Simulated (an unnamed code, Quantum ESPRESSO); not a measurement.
## PrP (Fm-3m): from the cell to the phonon bands

Aim: the phonon dispersion of PrP (Fm-3m), checked by a second program.

Calculated with Quantum ESPRESSO 7.5; DFT PBEsol, scalar-relativistic, plane waves, PseudoDojo norm-conserving, 4f in core pseudopotentials.

**1. The structure**

It takes space group Fm-3m (No. 225, cubic). Conventional cell: a = 5.880 Å, b = 5.880 Å, c = 5.880 Å, α = 90.00°, β = 90.00°, γ = 90.00°. Pr has 6 P at 2.94 Å nearest. Nearest to P lie 6 Pr at 2.94 Å. Farther neighbours are not listed.

**2. A probe with smearing**

Before anything dear is run, a loose run with smearing shows whether this is a metal and how far the cell is from rest.

The input, probe.in:

```
 &control
    calculation='scf',
    prefix='x',
    outdir='./tmp',
    pseudo_dir='./pseudo',
    tprnfor=.true.,
    tstress=.true.,
    verbosity='high',
 /
 &system
    ibrav=0,
    nat=2,
    ntyp=2,
    ecutwfc=44.0,
    input_dft='pbesol',
    occupations='smearing',
    smearing='gaussian',
    degauss=0.01,
 /
 &electrons
    conv_thr=1.0d-07,
    mixing_beta=0.7,
    electron_maxstep=100,
 /
ATOMIC_SPECIES
 Pr    140.9077  Pr.upf
 P      30.9738  P.upf
CELL_PARAMETERS angstrom
    -2.940000000    0.000000000    2.940000000
     0.000000000    2.940000000    2.940000000
    -2.940000000    2.940000000    0.000000000
ATOMIC_POSITIONS crystal
 Pr     0.500000000   0.500000000   0.500000000
 P      0.000000000   0.000000000   0.000000000
K_POINTS automatic
 6 6 6 0 0 0
```

The run is started by

```
$ OMP_NUM_THREADS=1 mpirun -n 4 pw.x -nk 4 -in probe.in > probe.out
```

The log of the run:

```text
[banners, grids, parts of the stress and lines that vanish by symmetry left out]
Program PWSCF v.7.5
     IMPORTANT: XC functional enforced from input :
     Exchange-correlation= PBESOL
                           (   1   4  10   8   0   0   0)
[...]
kinetic-energy cutoff     =      44.0000  Ry
     charge density cutoff     =     176.0000  Ry
     scf convergence threshold =      1.0E-07
[...]
Exchange-correlation= PBESOL
                           (   1   4  10   8   0   0   0)
[...]
48 Sym. Ops., with inversion, found
[...]
(     0          1          0      )
                  (     0          0          1      )
[...]
(  0.0000000  1.0000000  0.0000000 )
                  ( -0.0000000 -0.0000000  1.0000000 )
[...]
(     1          0         -1      )
[...]
( -0.0000000 -1.0000000 -0.0000000 )
[...]
(     0          1         -1      )
                  (     0          1          0      )
[...]
( -1.0000000  0.0000000  0.0000000 )
                  (  0.0000000  1.0000000 -0.0000000 )
[...]
number of k points=    16  Gaussian smearing, width (Ry)=  0.0100
[...]
End of self-consistent calculation
[...]
the Fermi energy is     9.4507 ev
!    total energy              =     -87.61816425 Ry
[...]
convergence has been achieved in   8 iterations
[...]
atom    1 type  1   force =     0.00000000    0.00000000   -0.00000000
     atom    2 type  2   force =    -0.00000000    0.00000000   -0.00000000
[...]
Total force =     0.000000     Total SCF correction =     0.000000
[...]
total   stress  (Ry/bohr**3)                   (kbar)     P=       -6.56
[...]
XML data file, charge density, pseudopotentials, collected wavefunctions

   JOB DONE.
```

Run time: 2 s. Hardware: 4 MPI ranks of AMD EPYC 9R45, shared host.

Numbers from this step:

```
volume per atom   : 25.41 Å³
pressure          : -0.6560 GPa
gap on the k-mesh : 0 eV
```

No gap opens on this mesh, so smearing is kept; the start stands at -0.66 GPa.

**3. Relaxation**

The harmonic expansion starts where the forces on the atoms vanish, and stress shifts the frequencies, so cell and atoms are relaxed with tight thresholds.

The input, relax.in:

```
 &control
    calculation='vc-relax',
    prefix='x',
    outdir='./tmp',
    pseudo_dir='./pseudo',
    tprnfor=.true.,
    tstress=.true.,
    forc_conv_thr=2.0d-05,
    etot_conv_thr=1.0d-07,
    nstep=40,
 /
 &system
    ibrav=0,
    nat=2,
    ntyp=2,
    ecutwfc=44.0,
    input_dft='pbesol',
    occupations='smearing',
    smearing='mp',
    degauss=0.02,
 /
 &electrons
    conv_thr=1.0d-11,
    mixing_beta=0.7,
    electron_maxstep=100,
 /
 &ions
 /
 &cell
    press_conv_thr=0.1,
 /
ATOMIC_SPECIES
 Pr    140.9077  Pr.upf
 P      30.9738  P.upf
CELL_PARAMETERS angstrom
    -2.940000000    0.000000000    2.940000000
     0.000000000    2.940000000    2.940000000
    -2.940000000    2.940000000    0.000000000
ATOMIC_POSITIONS crystal
 Pr     0.500000000   0.500000000   0.500000000
 P      0.000000000   0.000000000   0.000000000
K_POINTS automatic
 10 10 10 0 0 0
```

The run is started by

```
$ OMP_NUM_THREADS=1 mpirun -n 4 pw.x -nk 4 -in relax.in > relax.out
```

The log of the run:

```text
[banners, grids, parts of the stress and lines that vanish by symmetry left out]
[banner, memory and clock lines left out]
Program PWSCF v.7.5

[...]
Exchange-correlation= PBESOL
                           (   1   4  10   8   0   0   0)
[...]
kinetic-energy cutoff     =      44.0000  Ry
     charge density cutoff     =     176.0000  Ry
     scf convergence threshold =      1.0E-11
[...]
energy convergence thresh.=      1.0E-07
     force convergence thresh. =      2.0E-05
     press convergence thresh. =      1.0E-01
     Exchange-correlation= PBESOL
                           (   1   4  10   8   0   0   0)
[...]
48 Sym. Ops., with inversion, found
[...]
number of k points=    47  Methfessel-Paxton smearing, width (Ry)=  0.0200
[...]
End of self-consistent calculation
[...]
the Fermi energy is     9.5646 ev
!    total energy              =     -87.61860901 Ry
[...]
convergence has been achieved in  12 iterations
[...]
atom    1 type  1   force =    -0.00000000   -0.00000000   -0.00000000
     atom    2 type  2   force =     0.00000000   -0.00000000   -0.00000000
     Total force =     0.000000     Total SCF correction =     0.000000
[...]
total   stress  (Ry/bohr**3)                   (kbar)     P=       -5.95
[...]
number of bfgs steps    =   0
[...]
CELL_PARAMETERS (angstrom)
[...]
ATOMIC_POSITIONS (crystal)
Pr               0.5000000000        0.5000000000        0.5000000000
P               -0.0000000000       -0.0000000000        0.0000000000
[...]
New effective cutoffs (rho, wfc):  175.58   44.07
[...]
End of self-consistent calculation
[...]
the Fermi energy is     9.6016 ev
!    total energy              =     -87.61864249 Ry
[...]
convergence has been achieved in   7 iterations
[...]
atom    1 type  1   force =     0.00000000    0.00000000    0.00000000
     atom    2 type  2   force =    -0.00000000   -0.00000000   -0.00000000
     Total force =     0.000000     Total SCF correction =     0.000000
[...]
total   stress  (Ry/bohr**3)                   (kbar)     P=       -3.51
[...]
number of bfgs steps    =   1
[...]
CELL_PARAMETERS (angstrom)
[...]
ATOMIC_POSITIONS (crystal)
Pr               0.5000000000        0.5000000000        0.5000000000
P               -0.0000000000       -0.0000000000        0.0000000000
[...]
New effective cutoffs (rho, wfc):  176.09   44.20
[...]
End of self-consistent calculation
[...]
the Fermi energy is     9.6547 ev
!    total energy              =     -87.61866002 Ry
[...]
convergence has been achieved in  10 iterations
[...]
atom    1 type  1   force =    -0.00000000   -0.00000000   -0.00000000
     atom    2 type  2   force =     0.00000000   -0.00000000    0.00000000
     Total force =     0.000000     Total SCF correction =     0.000000
[...]
total   stress  (Ry/bohr**3)                   (kbar)     P=        0.04
[...]
number of bfgs steps    =   2
[...]
small trust_radius: resetting bfgs history
[...]
CELL_PARAMETERS (angstrom)
[...]
ATOMIC_POSITIONS (crystal)
Pr               0.5000000000        0.5000000000        0.5000000000
P               -0.0000000000       -0.0000000000       -0.0000000000
[...]
New effective cutoffs (rho, wfc):  176.08   44.20
[...]
End of self-consistent calculation
[...]
the Fermi energy is     9.6544 ev
!    total energy              =     -87.61866002 Ry
[...]
convergence has been achieved in   4 iterations
[...]
atom    1 type  1   force =     0.00000000    0.00000000   -0.00000000
     atom    2 type  2   force =     0.00000000    0.00000000   -0.00000000
     Total force =     0.000000     Total SCF correction =     0.000000
[...]
total   stress  (Ry/bohr**3)                   (kbar)     P=        0.02
[...]
bfgs converged in   4 scf cycles and   3 bfgs steps
[...]
End of BFGS Geometry Optimization
     Final enthalpy           =     -87.6186600246 Ry
     File ./tmp/x.bfgs deleted, as requested
[...]
CELL_PARAMETERS (angstrom)
[...]
ATOMIC_POSITIONS (crystal)
Pr               0.5000000000        0.5000000000        0.5000000000
P               -0.0000000000       -0.0000000000       -0.0000000000
[...]
Final scf calculation at the relaxed structure.
[...]
kinetic-energy cutoff     =      44.0000  Ry
     charge density cutoff     =     176.0000  Ry
     scf convergence threshold =      1.0E-13
[...]
press convergence thresh. =      1.0E-01
     Exchange-correlation= PBESOL
                           (   1   4  10   8   0   0   0)
[...]
48 Sym. Ops., with inversion, found
[...]
number of k points=    47  Methfessel-Paxton smearing, width (Ry)=  0.0200
[...]
c_bands:  1 eigenvalues not converged
     c_bands:  1 eigenvalues not converged
     c_bands:  1 eigenvalues not converged
[...]
End of self-consistent calculation
[...]
the Fermi energy is     9.6544 ev
!    total energy              =     -87.61865615 Ry
[...]
convergence has been achieved in  12 iterations
[...]
atom    1 type  1   force =    -0.00000000   -0.00000000    0.00000000
     atom    2 type  2   force =     0.00000000    0.00000000   -0.00000000
     Total force =     0.000000     Total SCF correction =     0.000000
[...]
total   stress  (Ry/bohr**3)                   (kbar)     P=       -0.01
[...]
XML data file, charge density, pseudopotentials, collected wavefunctions
```

Wall time 10 s (4 MPI ranks).

Relaxation path:

| step | energy less that of the first step (eV) | largest force (eV/Å) | pressure (GPa) | volume (Å³) |
| --- | --- | --- | --- | --- |
| 1 | 0.0000 | 0.0000 | -0.59 | 50.82 |
| 2 | -0.0005 | 0.0000 | -0.35 | 50.67 |
| 3 | -0.0007 | 0.0000 | 0.00 | 50.45 |
| 4 | -0.0007 | 0.0000 | 0.00 | 50.45 |
| 5 | -0.0006 | 0.0000 | 0.00 | 50.45 |

| conventional cell, symmetrised | before | after | change |
| --- | --- | --- | --- |
| a (Å) | 5.880 | 5.866 | -0.2 % |
| b (Å) | 5.880 | 5.866 | -0.2 % |
| c (Å) | 5.880 | 5.866 | -0.2 % |
| volume (Å³/atom) | 25.41 | 25.23 | -0.7 % |

Final coordinates:

```
Pr P
1.0
    -2.93280    0.00000    2.93280
     0.00000    2.93280    2.93280
    -2.93280    2.93280    0.00000
Pr P
1 1
Direct
  0.50000 0.50000 0.50000
  0.00000 0.00000 0.00000
```

The last row of the table of steps is pw.x's closing run on a basis chosen anew for the final cell, so its energy can jump.

Numbers from this step:

```yaml
volume_per_atom: 25.23 Å³
pressure: -0.001 GPa
```

The volume changes by -0.7 % from the cell with which this run began.

**4. Ground state**

The response is built on this ground state, so it is converged far tighter than an energy would need. Smearing stays on, as the first look found no gap above 0.3 eV.

The input, scf.in:

```
 &control
    calculation='scf',
    prefix='x',
    outdir='./tmp',
    pseudo_dir='./pseudo',
    tprnfor=.true.,
    tstress=.true.,
 /
 &system
    ibrav=0,
    nat=2,
    ntyp=2,
    ecutwfc=44.0,
    input_dft='pbesol',
    occupations='smearing',
    smearing='mp',
    degauss=0.02,
 /
 &electrons
    conv_thr=1.0d-12,
    mixing_beta=0.7,
    electron_maxstep=100,
 /
ATOMIC_SPECIES
 Pr    140.9077  Pr.upf
 P      30.9738  P.upf
CELL_PARAMETERS angstrom
    -2.932797152    0.000000000    2.932797152
     0.000000000    2.932797152    2.932797152
    -2.932797152    2.932797152    0.000000000
ATOMIC_POSITIONS crystal
 Pr     0.500000000   0.500000000   0.500000000
 P      0.000000000   0.000000000   0.000000000
K_POINTS automatic
 12 12 12 0 0 0
```

The run is started by

```
$ OMP_NUM_THREADS=1 mpirun -n 4 pw.x -nk 4 -in scf.in > scf.out
```

The log of the run:

```text
[banners, grids, parts of the stress and lines that vanish by symmetry left out]
[banner, memory and clock lines left out]
Program PWSCF v.7.5

[...]
Exchange-correlation= PBESOL
                           (   1   4  10   8   0   0   0)
[...]
kinetic-energy cutoff     =      44.0000  Ry
     charge density cutoff     =     176.0000  Ry
     scf convergence threshold =      1.0E-12
[...]
Exchange-correlation= PBESOL
                           (   1   4  10   8   0   0   0)
[...]
48 Sym. Ops., with inversion, found
[...]
number of k points=    72  Methfessel-Paxton smearing, width (Ry)=  0.0200
[...]
c_bands:  1 eigenvalues not converged
[...]
End of self-consistent calculation
[...]
the Fermi energy is     9.6768 ev
!    total energy              =     -87.61867692 Ry
[...]
convergence has been achieved in  13 iterations
[...]
atom    1 type  1   force =    -0.00000000    0.00000000    0.00000000
     atom    2 type  2   force =    -0.00000000   -0.00000000    0.00000000
     Total force =     0.000000     Total SCF correction =     0.000000
[...]
total   stress  (Ry/bohr**3)                   (kbar)     P=       -0.06
[...]
XML data file, charge density, pseudopotentials, collected wavefunctions
```

Elapsed: 5 s, on 4 MPI ranks; 19 s of CPU time.

Numbers from this step:

| Item | Value |
| --- | --- |
| pressure | -0.006000 GPa |

The cell stands at -0.0060 GPa, close enough for phonons.

**5. Levels on a dense mesh**

The coupling is a sum over pairs of states at the Fermi level and needs a much denser mesh than the density does.

scf_fit.in, as its differences from scf.in of step 4:

```diff
@@ -17,5 +17,6 @@
     degauss=0.02,
+    la2F=.true.,
  /
  &electrons
-    conv_thr=1.0d-12,
+    conv_thr=1.0d-10,
     mixing_beta=0.7,
@@ -34,2 +35,2 @@
 K_POINTS automatic
- 12 12 12 0 0 0
+ 24 24 24 0 0 0
```

The run is started by

```
$ OMP_NUM_THREADS=1 mpirun -n 4 pw.x -nk 4 -in scf_fit.in > scf_fit.out
```

The log of the run:

```text
[banners, grids, parts of the stress and lines that vanish by symmetry left out]
[banner, memory and clock lines left out]
Program PWSCF v.7.5

[...]
Exchange-correlation= PBESOL
                           (   1   4  10   8   0   0   0)
[...]
kinetic-energy cutoff     =      44.0000  Ry
     charge density cutoff     =     176.0000  Ry
     scf convergence threshold =      1.0E-10
[...]
Exchange-correlation= PBESOL
                           (   1   4  10   8   0   0   0)
[...]
48 Sym. Ops., with inversion, found
[...]
number of k points=   413  Methfessel-Paxton smearing, width (Ry)=  0.0200
[...]
c_bands:  1 eigenvalues not converged
[...]
End of self-consistent calculation
[...]
the Fermi energy is     9.6869 ev
!    total energy              =     -87.61870542 Ry
[...]
convergence has been achieved in  10 iterations
[...]
atom    1 type  1   force =    -0.00000000   -0.00000000   -0.00000000
     atom    2 type  2   force =     0.00000000    0.00000000    0.00000000
     Total force =     0.000000     Total SCF correction =     0.000000
[...]
total   stress  (Ry/bohr**3)                   (kbar)     P=       -0.20
[...]
XML data file, charge density, pseudopotentials, collected wavefunctions
```

Elapsed: 17 s, on 4 MPI ranks.

Numbers from this step:

```yaml
pressure: -0.02 GPa
```

**6. Ground state**

The run on the dense mesh left its levels for the electron-phonon sums; ph.x needs the ground state on the coarse mesh, so pw.x runs once more in the same folder.

scf.in is that of step 4.

The run is started by

```
$ OMP_NUM_THREADS=1 mpirun -n 4 pw.x -nk 4 -in scf.in > scf.out
```

The log of the run:

```text
[banners, grids, parts of the stress and lines that vanish by symmetry left out]
[banner, memory and clock lines left out]
Program PWSCF v.7.5

[...]
Exchange-correlation= PBESOL
                           (   1   4  10   8   0   0   0)
[...]
kinetic-energy cutoff     =      44.0000  Ry
     charge density cutoff     =     176.0000  Ry
     scf convergence threshold =      1.0E-12
[...]
Exchange-correlation= PBESOL
                           (   1   4  10   8   0   0   0)
[...]
48 Sym. Ops., with inversion, found
[...]
number of k points=    72  Methfessel-Paxton smearing, width (Ry)=  0.0200
[...]
c_bands:  1 eigenvalues not converged
[...]
End of self-consistent calculation
[...]
the Fermi energy is     9.6768 ev
!    total energy              =     -87.61867692 Ry
[...]
convergence has been achieved in  13 iterations
[...]
atom    1 type  1   force =    -0.00000000   -0.00000000    0.00000000
     atom    2 type  2   force =     0.00000000   -0.00000000    0.00000000
     Total force =     0.000000     Total SCF correction =     0.000000
[...]
total   stress  (Ry/bohr**3)                   (kbar)     P=       -0.06
[...]
XML data file, charge density, pseudopotentials, collected wavefunctions
```

Elapsed: 4.9 s, on 4 MPI ranks.

This step gave:

| Property | Result |
| --- | --- |
| pressure | -0.006000 GPa |

(Part 1 of 4 ends here.)

[Host names and launcher messages were left out of these logs when they were recorded.]

[Logs are printed without paths, hosts, clocks, repeated set-up lines and the standing remarks that a program may print on its own settings, such as how far it seeks lower states.]

[Hosts, paths, dates, database ids (printed as entryN), source tags and the programs' standing remarks are cut or masked in the printed files.]
